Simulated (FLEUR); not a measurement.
Records of electronic-structure calculations.

### TbS2: parallel and opposed starts

The structure is tetragonal, space group P4/nmm (No. 129). The conventional cell has a = 3.866 Å, b = 3.866 Å, c = 7.973 Å, α = 90.00°, β = 90.00°, γ = 90.00°. Nearest to Tb lie 9 S at 2.84 to 2.91 Å. Nearest to S lie 4 S at 2.73 Å and 4 Tb at 2.91 Å. Nearest to S lie 5 Tb at 2.84 to 2.86 Å. Farther neighbours and most contacts between anions are not listed.

* method: PBE with U = 6.7 eV, J = 0.7 eV on Tb f; all-electron FLAPW, Dirac cores, scalar-relativistic bands (and 1 further level or step)
* program: FLEUR MaX-R8.1
* settings of one run: kmax 3.6 1/bohr, gmax 10.8 1/bohr, muffin tin radii Tb: 2.71, S: 2.52 bohr, lmax Tb: [10, 8], S: [10, 8], hist occupations, smearing width 0.08 eV, mixer Anderson, mixing 0.05, max iterations 130, stop 0.0001 me/bohr³, collinear spin, 6×6×6 k-mesh, double counting FLL, mesh matched on, seeded occupations whole cubic f orbitals, Hund's first rule, starting moments 6 6 0 0 0 0 μB
* cost: 4 runs, 14 min in all on 4 MPI ranks of Intel Xeon Platinum 8375C at 2.90GHz (Ice Lake), shared host (the runs of this entry)
* notes: The run is spin-polarised, with a total moment of 12.01 μB a cell. Known weakness: open f shell state may not be lowest. The f shell was seeded by Hund’s rules, so the run need not end in the lowest state; crystal-field states that mix several m can carry less. Only 2 starts were tried; other patterns of signs, canted and longer-period orders were not.
* lowest state found: ferromagnetic (initial ferro ++)
* largest site spin moment: 6.02 μB
* next finished state: antiferromagnetic, 0.152 meV a seeded atom higher
* orbital moment on the atom of largest spin, along its spin (spin–orbit run): 2.97 μB
* spin plus orbital moment: Tb 8.97 μB

The lowest state found is ferromagnetic, reached from the start ferro ++, with moments up to 6.02 μB. The two lowest states lie so close that the mesh, the functional or spin–orbit coupling could swap them.

[Hosts, paths, dates, database ids (printed as entryN), source tags and the programs' standing remarks are cut or masked in the printed files.]

[Where a cell is said to come from a database of computed structures, the database is the Materials Project.]
